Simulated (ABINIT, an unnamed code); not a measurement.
# BAs (F-43m): elastic constants by linear response, part 2 of 4

Wanted: the second derivatives of the energy of BAs (F-43m) by strain, field and displacement.

ABINIT 10.8.3; DFT LDA, scalar-relativistic, plane waves, PseudoDojo norm-conserving pseudopotentials.

So far. Step 3 (Relaxing the cell and atoms): The volume changes by -2.8 % in this run and stands -2.8 % from the first cell. The relaxed cell has a = 4.732 Å (conventional setting).

## 6. Zone-centre response

The derivative of the wavefunctions by k comes first, since the response to a field is built on it; then the field and the displacements that symmetry doesn't supply are solved at q = 0. Strain perturbations add the elastic and piezoelectric tensors.

It reads the wavefunctions written in step 4.

dfpt_gamma.abi

```
ndtset 2

# common to the responses
getwfk_filepath "gso_WFK"
kptopt 2
nqpt 1
qpt 0.0 0.0 0.0
asr 0
chneut 0

# d/dk
rfelfd1 2
rfdir1 1 1 1
iscf1 -3
tolwfr1 1.0d-20

# displacements, field, strain
rfphon2 1
rfatpol2 1 2
rfdir2 1 1 1
rfelfd2 3
getddk2 1
rfstrs2 3
tolvrs2 1.0d-10
prtwf2 0

# basis, mesh and filling
ecut 42.0
ecutsm 3.0
ngkpt 8 8 8
nshiftk 4
shiftk 
    0.5 0.5 0.5
    0.5 0.0 0.0
    0.0 0.5 0.0
    0.0 0.0 0.5
istwfk *1
occopt 1
nband 9
nstep 100
diemac 9.0
prtebands 0
prtgsr 0
useylm 1

# cell and atoms
acell 6.323209969 6.323209969 6.323209969
rprim 
    0.0 0.7071067812 0.7071067812
    0.7071067812 0.0 0.7071067812
    0.7071067812 0.7071067812 0.0
ntypat 2
znucl 5 33
natom 2
typat 1 2
xred 
    0.0 0.0 0.0
    0.25 0.25 0.25
pp_dirpath "./pseudo"
pseudos "B.upf, As.upf"
```

Started as:

```
$ OMP_NUM_THREADS=1 mpirun -n 8 abinit dfpt_gamma.abi > dfpt_gamma.log
```

Numbers of over 12 decimals in the logs are rounded to 6 here.

dfpt_gamma.abo, the main output file:

```text
[banners, grids, parts of the stress and lines that vanish by symmetry left out]
- input  file    -> dfpt_gamma.abi
- output file    -> dfpt_gamma.abo
- root for input  files -> dfpt_gammai
[...]
DATASET    1 : space group F-4 3 m (#216); Bravais cF (face-center cubic)
[...]
nfft =       64000          nkpt =        1024
[...]
DATASET    2 : space group F-4 3 m (#216); Bravais cF (face-center cubic)
[...]
nfft =       64000          nkpt =        1024
[...]
== DATASET  1 ==================================================================
[...]
cutoff_energies: {ecut:  42.0, pawecutdg:  -1.0, }
[...]
- 33.00000  15.00000  180309                  znucl, zion, pspdat
[...]
Perturbation : derivative vs k along direction   1
[...]
-ETOT  1  -60.893208335076     -6.089E+01 2.308E+00 0.000E+00
 ETOT  2  -61.047047089056     -1.538E-01 1.238E-01 0.000E+00
 ETOT  3  -61.050039325242     -2.992E-03 2.978E-03 0.000E+00
 ETOT  4  -61.050137829260     -9.850E-05 1.009E-04 0.000E+00
 ETOT  5  -61.050141987792     -4.159E-06 1.334E-05 0.000E+00
[...]
At SCF step   19   max residual=  9.99E-21 < tolwfr=  1.00E-20 =>converged.
[...]
Perturbation : derivative vs k along direction   2
[...]
-ETOT  1  -60.893208334710     -6.089E+01 2.308E+00 0.000E+00
[...]
At SCF step   19   max residual=  9.99E-21 < tolwfr=  1.00E-20 =>converged.
[...]
Perturbation : derivative vs k along direction   3
[...]
-ETOT  1  -60.893208334343     -6.089E+01 2.308E+00 0.000E+00
[...]
At SCF step   19   max residual=  9.99E-21 < tolwfr=  1.00E-20 =>converged.
[...]
1        1       1.4374100533   -0.0000000000
     1        2       0.7187050267   -0.0000000000
     1        3       0.7187050267    0.0000000000
     2        1       0.7187050267   -0.0000000000
     2        2       1.4374100533   -0.0000000000
     2        3       0.7187050267   -0.0000000000
     3        1       0.7187050267    0.0000000000
     3        2       0.7187050267   -0.0000000000
     3        3       1.4374100533   -0.0000000000
[...]
== DATASET  2 ==================================================================
[...]
cutoff_energies: {ecut:  42.0, pawecutdg:  -1.0, }
[...]
Perturbation : displacement of atom   1   along direction   1
[...]
-ETOT  1   7.832477     -2.370E+02 1.122E+00 2.257E+03
[...]
At SCF step    9       vres2   =  2.16E-11 < tolvrs=  1.00E-10 =>converged.
[...]
Perturbation : displacement of atom   2   along direction   1
[...]
-ETOT  1   15.418588196556     -3.776E+04 3.433E+01 7.266E+01
[...]
At SCF step   10       vres2   =  6.22E-11 < tolvrs=  1.00E-10 =>converged.
[...]
Perturbation : homogeneous electric field along direction   1
[...]
-ETOT  1  -174.74779514029     -1.747E+02 6.514E+01 2.055E+04
[...]
At SCF step   11       vres2   =  6.38E-12 < tolvrs=  1.00E-10 =>converged.
[...]
-ETOT  1   15.807266796226     -2.163E+02 9.361E+00 5.075E+04
[...]
At SCF step   10       vres2   =  1.31E-11 < tolvrs=  1.00E-10 =>converged.
[...]
-ETOT  1   15.807216230715     -2.163E+02 9.361E+00 5.075E+04
[...]
-ETOT  1   15.808156859650     -2.163E+02 9.361E+00 5.075E+04
[...]
-ETOT  1   4.381476     -1.372E+02 3.227E+00 1.531E+04
[...]
-ETOT  1   4.382148     -1.372E+02 3.227E+00 1.531E+04
[...]
At SCF step    9       vres2   =  7.58E-11 < tolvrs=  1.00E-10 =>converged.
[...]
-ETOT  1   4.381996     -1.372E+02 3.227E+00 1.531E+04
[...]
ETOT  8   1.076420     -1.471E-09 3.349E-09 1.594E-08
 ETOT  9   1.076420     -6.892E-11 1.832E-10 7.835E-11
 At SCF step    9       vres2   =  7.83E-11 < tolvrs=  1.00E-10 =>converged.
[...]
Dielectric tensor, in cartesian coordinates,
[...]
1    4   1    4         9.6011285363        -0.0000000000
   1    4   2    4         0.0000000000        -0.0000000000
   1    4   3    4         0.0000000000        -0.0000000000
   2    4   1    4        -0.0000000000        -0.0000000000
   2    4   2    4         9.6011285363        -0.0000000000
   2    4   3    4        -0.0000000000        -0.0000000000
   3    4   1    4        -0.0000000000        -0.0000000000
   3    4   2    4         0.0000000000        -0.0000000000
   3    4   3    4         9.6011285363        -0.0000000000
  Effective charges, in cartesian coordinates,
[...]
1    1   1    4        -0.5381307051         0.0000000000
   2    1   1    4         0.0000000000         0.0000000000
   3    1   1    4        -0.0000000000         0.0000000000
   1    2   1    4         0.5381576333         0.0000000000
   2    2   1    4         0.0000000000         0.0000000000
[...]
Effective charges, in cartesian coordinates,
[...]
Rigid-atom elastic tensor , in cartesian coordinates,
[...]
Rigid-atom proper piezoelectric tensor, in cartesian coordinates,
[...]
2    4   2    6         0.0001021413         0.0000000000
   2    4   3    6         0.0000000000         0.0000000000
   3    4   1    5        -0.0000000000         0.0000000000
   3    4   2    5         0.0000000000         0.0000000000
   3    4   3    5         0.0000000000         0.0000000000
   3    4   1    6         0.0000000000         0.0000000000
   3    4   2    6        -0.0000000000         0.0000000000
   3    4   3    6         0.0001021409         0.0000000000
  Phonon wavevector (reduced coordinates) :  0.00000  0.00000  0.00000
 Phonon energies in Hartree :
[...]
Phonon frequencies in cm-1    :
-  1.287632E+00  1.287632E+00  1.287632E+00  7.003992E+02  7.003992E+02
-  7.003992E+02
  Phonon at Gamma, with non-analyticity in the
[...]
Phonon energies in Hartree :
[...]
Phonon frequencies in cm-1    :
-  1.287632E+00  1.287632E+00  1.287632E+00  7.003992E+02  7.003992E+02
-  7.046197E+02
  Phonon at Gamma, with non-analyticity in the
[...]
Phonon energies in Hartree :
[...]
Phonon frequencies in cm-1    :
-  1.287632E+00  1.287632E+00  1.287632E+00  7.003992E+02  7.003992E+02
-  7.046197E+02
  Phonon at Gamma, with non-analyticity in the
[...]
Phonon energies in Hartree :
[...]
Phonon frequencies in cm-1    :
-  1.287632E+00  1.287632E+00  1.287632E+00  7.003992E+02  7.003992E+02
-  7.046197E+02
[...]
fcart2     0.0000000000E+00  0.0000000000E+00  0.0000000000E+00
           strten2     0.0000000000E+00  0.0000000000E+00  0.0000000000E+00
================================================================================
```

This step gave:

* miss of the charge sum rule: 2.69e-5 e
* largest acoustic frequency at the zone centre before the sum rule: 1.29 cm⁻¹
* highest optical zone-centre mode (no LO-TO term): 700.4 cm⁻¹
* lowest optical zone-centre mode: 700.4 cm⁻¹
* mean high-frequency dielectric constant: 9.601
* largest Born charge in size (third of the trace): 0.5382 e

Born charge (rows field, columns displacement), before the sum rule (e), principal values of the symmetric part by kind of site:

| atom | atoms with these values | low | middle | high | mean |
| --- | --- | --- | --- | --- | --- |
| B1 | 1 | -0.5381 | -0.5381 | -0.5381 | -0.5381 |
| As2 | 1 | 0.5382 | 0.5382 | 0.5382 | 0.5382 |

In full for As2:

```
0.5382 0.0000 0.0000
0.0000 0.5382 0.0000
0.0000 0.0000 0.5382
```

High-frequency dielectric tensor:

```
9.60 0.00 0.00
0.00 9.60 0.00
0.00 0.00 9.60
```

The acoustic modes at Γ come out as far as 1.3 cm⁻¹ from zero, where they should vanish, a small numerical error; the Born charges miss their sum rule by 2.7e-5 e, which is good.

## 7. Zone-centre analysis

anaddb reads the merged derivatives, imposes the acoustic sum rule and charge neutrality, and adds the LO-TO term along chosen directions. Relaxed-ion constants follow from the clamped ones, the internal strain and the force constants.

anaddb.abi

```
ddb_filepath "gamma_DDB"
output_file "anaddb.abo"
outdata_prefix "anaddb"
asr 1
chneut 1
enunit 2
eivec 1
nph1l 1
qph1l 0.0 0.0 0.0 1.0
dieflag 3
nph2l 3
qph2l 
    1.0 0.0 0.0 0.0
    0.0 0.0 1.0 0.0
    1.0 1.0 1.0 0.0
elaflag 3
instrflag 1
piezoflag 3
```

mrgddb.in

```
gamma_DDB
merged
2
dfpt_gammao_DS2_DDB
gso_DDB
```

Started as:

```
$ mrgddb < mrgddb.in > mrgddb.log
$ OMP_NUM_THREADS=1 anaddb anaddb.abi > anaddb.log
```

anaddb.abo, the main output file:

```text
[banners, grids, parts of the stress and lines that vanish by symmetry left out]
-outvars_anaddb: echo values of input variables ----------------------

 Flags :
[...]
Dielectric Tensor and Effective Charges
[...]
Effective charge tensors after
[...]
Phonon wavevector (reduced coordinates) :  0.00000  0.00000  0.00000
 Phonon energies in Hartree :
[...]
Phonon energies in meV     :
-  0.000000E+00  0.000000E+00  0.000000E+00  8.683841E+01  8.683841E+01
-  8.683841E+01
 Phonon frequencies in cm-1    :
-  0.000000E+00  0.000000E+00  0.000000E+00  7.003991E+02  7.003991E+02
-  7.003991E+02
 Phonon frequencies in Thz     :
-  0.000000E+00  0.000000E+00  0.000000E+00  2.099744E+01  2.099744E+01
-  2.099744E+01
 Phonon energies in Kelvin  :
-  0.000000E+00  0.000000E+00  0.000000E+00  1.007718E+03  1.007718E+03
-  1.007718E+03
[...]
-  1  0.00000000E+00  2.29306287E-07 -2.52957062E-03
-     0.00000000E+00  0.00000000E+00  0.00000000E+00
-  2  0.00000000E+00  2.29306388E-07 -2.52957173E-03
-     0.00000000E+00  0.00000000E+00  0.00000000E+00
[...]
-  1  2.58438686E-07 -2.52957061E-03 -2.29306288E-07
-     0.00000000E+00  0.00000000E+00  0.00000000E+00
-  2  2.58438799E-07 -2.52957172E-03 -2.29306388E-07
-     0.00000000E+00  0.00000000E+00  0.00000000E+00
[...]
-  1  2.52957062E-03  2.58438687E-07  0.00000000E+00
-     0.00000000E+00  0.00000000E+00  0.00000000E+00
-  2  2.52957173E-03  2.58438800E-07  0.00000000E+00
-     0.00000000E+00  0.00000000E+00  0.00000000E+00
[...]
-  1  2.21838516E-07 -1.25582630E-06  6.65913090E-03
-     0.00000000E+00  0.00000000E+00  0.00000000E+00
-  2  0.00000000E+00  1.81212547E-07 -9.60895686E-04
-     0.00000000E+00  0.00000000E+00  0.00000000E+00
[...]
-  1  3.18422301E-07  6.65913090E-03  1.25581569E-06
-     0.00000000E+00  0.00000000E+00  0.00000000E+00
-  2  0.00000000E+00 -9.60895685E-04 -1.81211016E-07
-     0.00000000E+00  0.00000000E+00  0.00000000E+00
[...]
-  1  6.65913101E-03 -3.18380459E-07 -2.21898562E-07
-     0.00000000E+00  0.00000000E+00  0.00000000E+00
-  2 -9.60895702E-04  0.00000000E+00  0.00000000E+00
-     0.00000000E+00  0.00000000E+00  0.00000000E+00
[...]
-     1         -0.000000     0.000000    -0.000000     0.000000
-     2          0.000000    -0.000000    -0.000000     0.000000
-     3          0.000000     0.000000     0.000000     0.000000
-     4         -0.000020     0.000115    -0.609484     0.609484
-     5         -0.000029    -0.609484    -0.000115     0.609484
-     6         -0.609484     0.000029     0.000020     0.609484
[...]
-   1     Real    0.0000E+00  0.0000E+00  0.0000E+00  0.0000E+00  0.0000E+00  0.0000E+00  0.0000E+00
[...]
-   2     Real    0.0000E+00  0.0000E+00  0.0000E+00  0.0000E+00  0.0000E+00  0.0000E+00  0.0000E+00
[...]
-   3     Real    0.0000E+00  0.0000E+00  0.0000E+00  0.0000E+00  0.0000E+00  0.0000E+00  0.0000E+00
[...]
-   4     Real    1.8662E-14  5.9805E-13  1.6816E-05 -1.0564E-13  5.6018E-10 -3.1712E-09  1.6816E-05
[...]
-   5     Real    3.8449E-14  1.6816E-05  5.9804E-13  8.0407E-10  1.5164E-13  3.1712E-09  1.6816E-05
[...]
-   6     Real    1.6816E-05  3.8439E-14  1.8672E-14 -8.0397E-10 -5.6033E-10  2.6790E-14  1.6816E-05
[...]
Phonon at Gamma, with non-analyticity in the
[...]
Phonon energies in Hartree :
[...]
Phonon energies in meV     :
-  0.000000E+00  0.000000E+00  0.000000E+00  8.683841E+01  8.683841E+01
-  8.736172E+01
 Phonon frequencies in cm-1    :
-  0.000000E+00  0.000000E+00  0.000000E+00  7.003991E+02  7.003991E+02
-  7.046198E+02
 Phonon frequencies in Thz     :
-  0.000000E+00  0.000000E+00  0.000000E+00  2.099744E+01  2.099744E+01
-  2.112397E+01
 Phonon energies in Kelvin  :
-  0.000000E+00  0.000000E+00  0.000000E+00  1.007718E+03  1.007718E+03
-  1.013791E+03
[...]
-  1  0.00000000E+00  2.29688718E-07 -2.52957062E-03
-     0.00000000E+00  0.00000000E+00  0.00000000E+00
-  2  0.00000000E+00  2.29688819E-07 -2.52957173E-03
-     0.00000000E+00  0.00000000E+00  0.00000000E+00
[...]
Phonon at Gamma, with non-analyticity in the
[...]
Phonon energies in Hartree :
[...]
Phonon energies in meV     :
-  0.000000E+00  0.000000E+00  0.000000E+00  8.683841E+01  8.683841E+01
-  8.736172E+01
 Phonon frequencies in cm-1    :
-  0.000000E+00  0.000000E+00  0.000000E+00  7.003991E+02  7.003991E+02
-  7.046198E+02
 Phonon frequencies in Thz     :
-  0.000000E+00  0.000000E+00  0.000000E+00  2.099744E+01  2.099744E+01
-  2.112397E+01
 Phonon energies in Kelvin  :
-  0.000000E+00  0.000000E+00  0.000000E+00  1.007718E+03  1.007718E+03
-  1.013791E+03
[...]
Phonon at Gamma, with non-analyticity in the
[...]
Phonon energies in Hartree :
[...]
Phonon energies in meV     :
-  0.000000E+00  0.000000E+00  0.000000E+00  8.683841E+01  8.683841E+01
-  8.736172E+01
 Phonon frequencies in cm-1    :
-  0.000000E+00  0.000000E+00  0.000000E+00  7.003991E+02  7.003991E+02
-  7.046198E+02
 Phonon frequencies in Thz     :
-  0.000000E+00  0.000000E+00  0.000000E+00  2.099744E+01  2.099744E+01
-  2.112397E+01
 Phonon energies in Kelvin  :
-  0.000000E+00  0.000000E+00  0.000000E+00  1.007718E+03  1.007718E+03
-  1.013791E+03
[...]
-  1  5.26472412E-07 -2.52957058E-03  0.00000000E+00
-     0.00000000E+00  0.00000000E+00  0.00000000E+00
-  2  5.26477061E-07 -2.52957169E-03  0.00000000E+00
-     0.00000000E+00  0.00000000E+00  0.00000000E+00
[...]
-  1  2.52957056E-03  5.26470939E-07  2.95929683E-07
-     0.00000000E+00  0.00000000E+00  0.00000000E+00
-  2  2.52957167E-03  5.26466750E-07  2.95925393E-07
-     0.00000000E+00  0.00000000E+00  0.00000000E+00
[...]
-  1  1.20655023E-03  3.98804174E-03 -5.19459196E-03
-     0.00000000E+00  0.00000000E+00  0.00000000E+00
-  2 -1.74102135E-04 -5.75464299E-04  7.49566434E-04
-     0.00000000E+00  0.00000000E+00  0.00000000E+00
[...]
-  1  5.30159604E-03 -3.69570117E-03 -1.60589487E-03
-     0.00000000E+00  0.00000000E+00  0.00000000E+00
-  2 -7.65006851E-04  5.33280297E-04  2.31726554E-04
-     0.00000000E+00  0.00000000E+00  0.00000000E+00
[...]
Direction                     Dielectric constant
[...]
Elastic Tensor (clamped ion) (unit:10^2GP):
[...]
Elastic Tensor (relaxed ion) (unit:10^2GP):
[...]
Calculation of the tensor related to piezoelectric effetc
[...]
Proper piezoelectric constants (clamped ion) (unit:c/m^2)
[...]
Increase cutoff energy or k-points sampling.
[...]
Proper piezoelectric constants (relaxed ion) (unit:c/m^2)
[...]
0.00000000     -0.14122770      0.00000000
      0.00000000     -0.00000000     -0.14122776
-
```

This step gave:

| Item | Value |
| --- | --- |
| miss of the charge sum rule | 2.70e-5 e |
| mean static dielectric constant | 9.717 |
| highest mode moved by the LO-TO term | 704.6 cm⁻¹ |

No LO-TO term; unit eigenvectors of the mass-weighted matrix, from anaddb's displacements. The modes at Γ (shares of kinetic energy by element, %):

| mode | frequency (cm⁻¹) | symmetry | B % | As % |
| --- | --- | --- | --- | --- |
| 1 | 0.0 | acoustic | 13 | 87 |
| 2 | 0.0 | acoustic | 13 | 87 |
| 3 | 0.0 | acoustic | 13 | 87 |
| 4 | 700.4 | T2 | 87 | 13 |
| 5 | 700.4 | T2 | 87 | 13 |
| 6 | 700.4 | T2 | 87 | 13 |

Displacements in mode 5 (700.4 cm⁻¹), the largest set to 1:
```
B1   0.00  1.00  0.00
As2  0.00 -0.14  0.00
```

Trace of the oscillator strength, degenerate modes summed. Lines of the infrared spectrum (strongest = 100):

```
position (cm⁻¹)  lines merged  IR intensity, relative
            700             3                     100
```

Static dielectric tensor (ions relaxed, fixed cell):

```
9.72 0.00 0.00
0.00 9.72 0.00
0.00 0.00 9.72
```

C, clamped ions (GPa):

```
289.5  75.3  75.3   0.0   0.0   0.0
 75.3 289.5  75.3   0.0   0.0   0.0
 75.3  75.3 289.5   0.0   0.0   0.0
  0.0   0.0   0.0 177.2   0.0   0.0
  0.0   0.0   0.0   0.0 177.2   0.0
  0.0   0.0   0.0   0.0   0.0 177.2
```

C, relaxed ions (GPa):

```
289.5  75.3  75.3   0.0   0.0   0.0
 75.3 289.5  75.3   0.0   0.0   0.0
 75.3  75.3 289.5   0.0   0.0   0.0
  0.0   0.0   0.0 156.1   0.0   0.0
  0.0   0.0   0.0   0.0 156.1   0.0
  0.0   0.0   0.0   0.0   0.0 156.1
```

Piezoelectric e, clamped ions (C/m²). Tensor:

```
field along  xx  yy  zz      yz      xz      xy
          x   0   0   0  0.0058       0       0
          y   0   0   0       0  0.0058       0
          z   0   0   0       0       0  0.0058
```

Piezoelectric e, relaxed ions (C/m²). Tensor:

| field along | xx | yy | zz | yz | xz | xy |
| --- | --- | --- | --- | --- | --- | --- |
| x | 0 | 0 | 0 | -0.1412 | 0 | 0 |
| y | 0 | 0 | 0 | 0 | -0.1412 | 0 |
| z | 0 | 0 | 0 | 0 | 0 | -0.1412 |

The rule moves no optical mode by more than 0.1 cm⁻¹.

(Part 2 of 4 ends here.)

[Host names and launcher messages were left out of these logs when they were recorded.]

[Logs are printed without paths, hosts, clocks, repeated set-up lines and the standing remarks that a program may print on its own settings, such as how far it seeks lower states.]

[Hosts, paths, dates, database ids (printed as entryN), source tags and the programs' standing remarks are cut or masked in the printed files.]
